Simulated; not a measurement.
# Al (Fm-3m, 1 atom in the cell): heat capacity C_V against temperature, fitted and tested on a withheld row

System: Al (Fm-3m, 1 atom in the cell), 1 Al in the cell. Cell as run: a = 2.813, b = 2.813, c = 2.813 Å, angles 60.0, 60.0, 60.0°, 1 atoms. From the study “Lattice dynamics of Al (Fm-3m, 1 atom in the cell)”.

Method: DFT LDA, scalar-relativistic, plane waves, norm-conserving pseudopotentials. Settings shared by all rows: cutoff 598.65 eV, 20×20×20 k-mesh, 4×4×4 q-mesh, Methfessel-Paxton occupations, smearing width 0.2 eV, PAW set nc. The program's warnings: eigensolver not converged. A phonon run warned that its eigensolver left some bands unconverged in a pass. These are harmonic frequencies at zero temperature: anharmonic shifts, linewidths and thermal expansion are left out.

Harmonic thermodynamic functions per atom, from the density of states. Interpolated from a 4×4×4 q mesh.

Results; the value marked ? is withheld:

```
temperature (K)  heat capacity C_V (J/mol-atom/K)
              0                              0.00
             50                              3.38
            100                             12.31
            200                             20.35
            300                             22.72
            400                             23.66
            500                             24.11
            600                                 ?
            700                             24.51
            800                             24.61
            900                             24.68
           1000                             24.73
```

Fit the rows given and predict the heat capacity C_V at temperature = 600 K.

**Law.** At high temperature the harmonic heat capacity approaches 3R as C_V = 3R (1 − Θ²/20T² + b/T⁴), a parabola in 1/T², with Θ the second-moment Debye temperature. Only rows above 0.85 × 3R are used. In symbols, C_V = c0 + c1 w + c2 w², w = 10⁴/T², with heat capacity C_V in J/mol-atom/K.

**Fit.** Least squares on 7 rows gives c0 = 24.9386, c1 = -21.1276 and c2 = 10.4608.

```
temperature (K)         w  computed     fit  computed − fit
            300   0.11111     22.72  22.720           0.000
            400    0.0625     23.66  23.659           0.001
            500      0.04     24.11  24.110           0.000
            700  0.020408     24.51  24.512          -0.002
            800  0.015625     24.61  24.611          -0.001
            900  0.012346     24.68  24.679           0.001
           1000      0.01     24.73  24.728           0.002
```

The intercept, 24.94, stands against 3R = 24.94 J/(mol K). From the linear term, Θ = √(−20 × 10⁴ c1 / c0) = 412 K.

**Prediction.** At temperature = 600 K, w = 0.027778, so the law predicts 24.360 J/mol-atom/K. The computed value is 24.36 J/mol-atom/K, within one unit of its last digit of the prediction. The row lies between fitted rows, so this is an interpolation. The miss is of the size of the rounding of the printed values.

Cost of the run (DFPT phonons, LDA, Al, 1 atom, k-mesh 20×20×20, cutoff 598.7 eV, q-mesh 4×4×4): 41 s of wall time on 4 threads of Arm Neoverse V2, shared host.

[Logs are printed without paths, hosts, clocks, repeated set-up lines and the standing remarks that a program may print on its own settings, such as how far it seeks lower states.]

[Hosts, paths, dates, database ids (printed as entryN), source tags and the programs' standing remarks are cut or masked in the printed files.]
